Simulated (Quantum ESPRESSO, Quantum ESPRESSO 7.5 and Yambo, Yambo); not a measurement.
# Quasiparticle gap of Mg2Ge (Fm-3m) in Yambo

Aim: the G0W0 gap of Mg2Ge (Fm-3m) on PBE, step by step.

Main program and level: Quantum ESPRESSO 7.5 and Yambo 5.3.0; PBE and many-body steps on it, plane waves.

Report form: the programs' logs are mostly left out.

The database entry behind the starting cell differs from later determinations by our own check (0.1 to 0.3 % short, probably kX units), so it need not match the best structure at ambient conditions.

**1. The starting structure**

Symmetry: Fm-3m, No. 225, cubic system. The conventional cell has a = 6.378 Å, b = 6.378 Å, c = 6.378 Å, α = 90.00°, β = 90.00°, γ = 90.00°. Nearest to Mg lie 4 Ge at 2.76 Å. Ge has 8 Mg at 2.76 Å nearest. Farther neighbours are not listed.

The cell and positions come from the Crystallography Open Database and are kept as given unless a step says otherwise.

**2. Ground state**

This step: Quantum ESPRESSO 7.5; DFT, PBE, plane waves, norm-conserving pseudopotentials.

The ground-state density comes first.

File pw.in:

```
&control
  calculation = 'scf'
  prefix = 'x'
  outdir = 'o'
  pseudo_dir = 'pseudo'
/
&system
  ibrav = 0
  nat = 3
  ntyp = 2
  ecutwfc = 116.0
  nbnd = 26
  force_symmorphic = .true.
/
&electrons
  conv_thr = 1e-10
  electron_maxstep = 80
  mixing_beta = 0.5
/
ATOMIC_SPECIES
  Mg 24.305 Mg.upf
  Ge 72.63 Ge.upf
CELL_PARAMETERS angstrom
  0.0000000000 3.1890000000 3.1890000000
  3.1890000000 0.0000000000 3.1890000000
  3.1890000000 3.1890000000 -0.0000000000
ATOMIC_POSITIONS crystal
  Mg 0.2500000000 0.2500000000 0.2500000000
  Mg 0.7500000000 0.7500000000 0.7500000000
  Ge 0.0000000000 0.0000000000 0.0000000000
K_POINTS automatic
  6 6 6 0 0 0
```

Command:

```bash
> OMP_NUM_THREADS=1 mpirun -n 4 pw.x -nk 4 -in pw.in > pw.out
```

Wall time 13 s (4 MPI ranks of Arm Neoverse V2, shared host); peak memory 0.46 GiB; 50 s of CPU time.

This step gave:

```yaml
total_energy: -10842.8234 eV
gap: 0.1347 eV
k_of_the_valence_top: 0, 0, 0
k_of_the_conduction_bottom: 0, -0.5, -0.5
least_direct_gap: 1.045 eV
```

The gap is indirect, with the least direct gap 0.91 eV higher.

**3. Bands along the symmetry lines**

The cheap functional maps the bands first; the places of the edges decide which points the dearer methods must see.

File pw.in:

```
&control
  calculation = 'bands'
  prefix = 'x'
  outdir = 'o'
  pseudo_dir = 'pseudo'
/
&system
  ibrav = 0
  nat = 3
  ntyp = 2
  ecutwfc = 116.0
  nbnd = 27
  force_symmorphic = .true.
/
&electrons
  conv_thr = 1e-9
  electron_maxstep = 80
  diago_full_acc = .true.
  diago_thr_init = 5e-6
/
ATOMIC_SPECIES
  Mg 24.305 Mg.upf
  Ge 72.63 Ge.upf
CELL_PARAMETERS angstrom
  0.0000000000 3.1890000000 3.1890000000
  3.1890000000 0.0000000000 3.1890000000
  3.1890000000 3.1890000000 -0.0000000000
ATOMIC_POSITIONS crystal
  Mg 0.2500000000 0.2500000000 0.2500000000
  Mg 0.7500000000 0.7500000000 0.7500000000
  Ge 0.0000000000 0.0000000000 0.0000000000
K_POINTS crystal
  50
  0.00000000 0.00000000 0.00000000 1
  0.06250000 0.00000000 0.06250000 1
  0.12500000 0.00000000 0.12500000 1
  0.18750000 0.00000000 0.18750000 1
  0.25000000 0.00000000 0.25000000 1
  0.31250000 0.00000000 0.31250000 1
  0.37500000 0.00000000 0.37500000 1
  0.43750000 0.00000000 0.43750000 1
  0.50000000 0.00000000 0.50000000 1
  0.51562500 0.03125000 0.51562500 1
  0.53125000 0.06250000 0.53125000 1
  0.54687500 0.09375000 0.54687500 1
  0.56250000 0.12500000 0.56250000 1
  0.57812500 0.15625000 0.57812500 1
  0.59375000 0.18750000 0.59375000 1
  0.60937500 0.21875000 0.60937500 1
  0.62500000 0.25000000 0.62500000 1
  0.37500000 0.37500000 0.75000000 1
  0.32812500 0.32812500 0.65625000 1
  0.28125000 0.28125000 0.56250000 1
  0.23437500 0.23437500 0.46875000 1
  0.18750000 0.18750000 0.37500000 1
  0.14062500 0.14062500 0.28125000 1
  0.09375000 0.09375000 0.18750000 1
  0.04687500 0.04687500 0.09375000 1
  0.00000000 0.00000000 0.00000000 1
  0.06250000 0.06250000 0.06250000 1
  0.12500000 0.12500000 0.12500000 1
  0.18750000 0.18750000 0.18750000 1
  0.25000000 0.25000000 0.25000000 1
  0.31250000 0.31250000 0.31250000 1
  0.37500000 0.37500000 0.37500000 1
  0.43750000 0.43750000 0.43750000 1
  0.50000000 0.50000000 0.50000000 1
  0.50000000 0.46875000 0.53125000 1
  0.50000000 0.43750000 0.56250000 1
  0.50000000 0.40625000 0.59375000 1
  0.50000000 0.37500000 0.62500000 1
  0.50000000 0.34375000 0.65625000 1
  0.50000000 0.31250000 0.68750000 1
  0.50000000 0.28125000 0.71875000 1
  0.50000000 0.25000000 0.75000000 1
  0.50000000 0.21875000 0.71875000 1
  0.50000000 0.18750000 0.68750000 1
  0.50000000 0.15625000 0.65625000 1
  0.50000000 0.12500000 0.62500000 1
  0.50000000 0.09375000 0.59375000 1
  0.50000000 0.06250000 0.56250000 1
  0.50000000 0.03125000 0.53125000 1
  0.50000000 0.00000000 0.50000000 1
```

It took 9.2 s on 4 MPI ranks; peak memory 0.35 GiB; 36 s of CPU time.

This step gave:

```
gap                        : 0.1347 eV
k of the valence top       : 0, 0, 0
k of the conduction bottom : 0.5, 0, 0.5
least direct gap           : 1.045 eV
```

The gap is 0.135 eV, as in the run before at this level.

Electronic bands along the path, in eV, zero at the top of the highest filled band:

```tsv
point	band 18	band 19	band 20	band 21	band 22	band 23	band 24	band 25
Γ	-9.77	0.00	0.00	0.00	1.05	2.81	2.81	2.81
halfway	-9.10	-2.73	-1.30	-1.30	1.37	1.74	5.12	5.12
X	-8.06	-4.55	-2.02	-2.02	0.13	0.54	7.92	7.92
halfway	-8.05	-4.44	-2.67	-1.94	0.38	1.35	7.19	7.23
U	-8.08	-4.11	-3.52	-1.69	0.70	3.13	6.06	6.10
jump to K	-8.08	-4.11	-3.52	-1.69	0.70	3.13	6.06	6.10
halfway	-9.04	-3.17	-2.01	-0.40	2.28	3.61	3.67	3.70
Γ	-9.77	0.00	0.00	0.00	1.05	2.81	2.81	2.81
halfway	-9.27	-3.01	-0.45	-0.45	1.40	3.25	3.25	4.78
L	-8.52	-4.87	-0.74	-0.74	1.01	2.75	2.75	4.84
halfway	-8.30	-4.48	-2.61	-1.52	2.26	2.37	4.73	5.33
W	-8.03	-3.69	-3.69	-2.72	2.78	3.73	3.78	3.78
halfway	-8.04	-4.33	-2.73	-2.43	1.13	1.64	5.87	6.34
X	-8.06	-4.55	-2.02	-2.02	0.13	0.54	7.92	7.92
```

**4. Empty states on the mesh, 4×4×4 mesh, 291 bands**

The sums over transitions need many empty states on a uniform mesh; this step solves for them.

File pw.in:

```
&control
  calculation = 'nscf'
  prefix = 'x'
  outdir = 'o'
  pseudo_dir = 'pseudo'
/
&system
  ibrav = 0
  nat = 3
  ntyp = 2
  ecutwfc = 116.0
  nbnd = 291
  force_symmorphic = .true.
/
&electrons
  conv_thr = 1e-9
  electron_maxstep = 80
  diago_full_acc = .true.
  diago_thr_init = 5e-6
/
ATOMIC_SPECIES
  Mg 24.305 Mg.upf
  Ge 72.63 Ge.upf
CELL_PARAMETERS angstrom
  0.0000000000 3.1890000000 3.1890000000
  3.1890000000 0.0000000000 3.1890000000
  3.1890000000 3.1890000000 -0.0000000000
ATOMIC_POSITIONS crystal
  Mg 0.2500000000 0.2500000000 0.2500000000
  Mg 0.7500000000 0.7500000000 0.7500000000
  Ge 0.0000000000 0.0000000000 0.0000000000
K_POINTS automatic
  4 4 4 0 0 0
```

It took 49 s on 4 MPI ranks; peak memory 1.1 GiB.

Numbers from this step:

- gap: 0.1347 eV
- k of the valence top: 0, 0, 0
- k of the conduction bottom: 0, -0.5, -0.5
- least direct gap: 1.045 eV
- k points computed: 8
- lowest point of the top converged band, above the valence top: 137.0918 eV

On this mesh the gap is 0.135 eV.

**5. Conversion and set-up**

This step: Yambo 5.3.0; conversion and set-up on PBE, plane waves, norm-conserving pseudopotentials.

The states are converted to the many-body program's format and the q mesh is built.

Command:

```bash
> (cd o/x.save; p2y > p2y.log; mv SAVE ../..); yambo > setup.log
```

**6. Screening and self-energy, 4×4×4 mesh, 291 bands, screening to 244.9 eV**

G0W0 replaces the xc potential by the self-energy, built once from these orbitals. Only a window of levels is corrected, while the sums run over the empty bands that the input names.

This step: G0W0 on PBE, plane waves, norm-conserving pseudopotentials.

File gw3.in:

```
HF_and_locXC
gw0
dyson
ppa
em1d
rim_cut
RandQpts= 1000000
RandGvec= 1 RL
EXXRLvcs= 116 Ry
VXCRLvcs= 464 Ry
Chimod= "HARTREE"
% BndsRnXp
 1 | 291 |
%
NGsBlkXp= 18 Ry
% LongDrXp
 1 | 1 | 1 |
%
% GbndRnge
 1 | 291 |
%
DysSolver= "n"
ExtendOut
PPAPntXp= 27.21138 eV
% QPkrange
 1 | 1 | 20 | 23 |
 7 | 7 | 20 | 23 |
%
```

Command:

```bash
> OMP_NUM_THREADS=1 mpirun -n 4 yambo -F gw3.in -J gw3 -C gw3 > gw3.log
```

This step gave:

- G0W0 gap on the points computed: 0.5375 eV
- starting gap on the mesh: 0.1347 eV
- k of the valence top: 0, 0, 0
- k of the conduction bottom: 0, -0.5, -0.5
- least direct G0W0 gap on the computed points: 1.621 eV
- Z at the valence top: 0.7770
- Z at the conduction bottom: 0.7899

The gap on the mesh goes from 0.13 eV to 0.54 eV, a correction of +0.40 eV.

Limits: finite bands, cutoff and mesh; no spin-orbit coupling; coarse k mesh. v1 is the top filled band, c1 the lowest empty one. The levels before and after the correction (eV, zero at the valence-band top of each column):

```tsv
	conduction bottom	valence top
Kohn-Sham	0.13	0.00
G0W0	0.54	0.00
```

```tsv
	level	energy (eV)
Kohn-Sham	Γ v2-v1	0.000
Kohn-Sham	Γ c1	1.045
Kohn-Sham	Γ c2	2.810
Kohn-Sham	(0 -0.5 -0.5) v2-v1	-2.022
Kohn-Sham	(0 -0.5 -0.5) c1	0.135
Kohn-Sham	(0 -0.5 -0.5) c2	0.543
G0W0	Γ v2-v1	0.000
G0W0	Γ c1	1.621
G0W0	Γ c2	3.410
G0W0	(0 -0.5 -0.5) v2-v1	-2.098
G0W0	(0 -0.5 -0.5) c1	0.538
G0W0	(0 -0.5 -0.5) c2	1.032
```

**7. Where the time went**

Times are wall times on the hardware named with each run, good to a factor of about two.

```tsv
step	time	memory (GiB)
ground state	13 s	0.46
bands along the symmetry lines	9.2 s	0.35
empty states on the mesh	49 s	1.1
```

**8. What came out**

```yaml
pbe_gap: 0.13 eV, indirect
g0w0_gap_on_the_mesh: 0.54 eV
gw_settings: 4×4×4 mesh, 291 bands, screening to 244.9 eV, Godby-Needs plasmon pole
known_limits: not at the basis limit; no spin-orbit coupling; coarse k mesh
```

**Reading.** G0W0 moves the gap on the mesh from 0.13 eV to 0.54 eV (+0.40 eV), with Z of 0.78 and 0.79 at the edges. Only 2 of the mesh's irreducible points were corrected, so a valley elsewhere could overtake. The dearest step here is «screening and self-energy». Bands and cutoff are finite, so the gap is not at the basis limit. The miss can reach some tenths of an eV and take either sign; the mesh is an error of its own. In the G0W0 run levels were corrected at 2 k points alone, so a gap called «on the mesh» is the least over those, and an edge elsewhere would be missed. The 4×4×4 mesh is coarse for this cell, which bears on the long-range parts of exchange and screening. The many-body steps are scalar-relativistic: spin-orbit coupling is not in them.

[Paths, hosts, dates, memory and timing lines, banners, echoed tables and standing remarks are left out of the program output.]

[Logs are printed without paths, hosts, clocks, repeated set-up lines and the standing remarks that a program may print on its own settings, such as how far it seeks lower states.]

[Runs of the session that timed out or met a known fault of the program may be left out.]

[Hosts, paths, dates, database ids (printed as entryN), source tags and the programs' standing remarks are cut or masked in the printed files.]
